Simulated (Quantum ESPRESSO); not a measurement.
Records of electronic-structure calculations.

```
! title: E(M) of FeAgO2
! method: LDA; plane waves with GBRV 1.5 LDA potentials, no spin-orbit coupling (and 1 further level or step)
! program: Quantum ESPRESSO 7.5
! settings of one run: GBRV 1.5 LDA, cutoff 544.23 eV, 8×8×8 k-mesh, 34 bands, fermi-dirac occupations, smearing width 0.136 eV, collinear spin, SCF threshold 8.00e-9, starting moments 4 0 0 0 μB
! cost: 8 runs, 57 min in all on 2 MPI ranks of Intel Xeon Platinum 8259CL at 2.50GHz (Skylake/Cascade Lake), shared host (the runs of this entry)
! notes: The run is spin-polarised, with a total moment of 3.77 μB a cell (absolute 3.77). The cell holds one seeded atom, so opposed orders, which may lie lower, cannot form in it. No Hubbard term acts here. In such compounds local and semilocal functionals without one often delocalise the d electrons, and can shrink or lose moments and miss the size, sign and order of the couplings. The smearing term is large for its width, so states at the Fermi level are partly filled: at this level the cell is a metal or has a gap of a few widths at most.
! moment of the free run: 3.77 μB a cell
! energy at zero total moment: 208 meV a cell over the lowest
! ΔE/ΔM² from the lowest point to 4.24 and to 3.39 μB: 62 and 41 meV/μB²
CELL_PARAMETERS angstrom
1.51955 0.87731 6.19667
-1.51955 0.87731 6.19667
0.00000 -1.75463 6.19667
ATOMIC_POSITIONS crystal
Fe 0.50000 0.50000 0.50000
Ag 0.00000 0.00000 0.00000
O 0.11120 0.11120 0.11120
O 0.88880 0.88880 0.88880
```

[Logs and program files are shortened in this print: banners, set-up blocks, solver, clock and traceback lines can be left out without a mark of their own.]

[Logs are printed without paths, hosts, clocks, repeated set-up lines and the standing remarks that a program may print on its own settings, such as how far it seeks lower states.]

[Hosts, paths, dates, database ids (printed as entryN), source tags and the programs' standing remarks are cut or masked in the printed files.]

[Where a cell is said to come from a database of computed structures, the database is the Materials Project.]
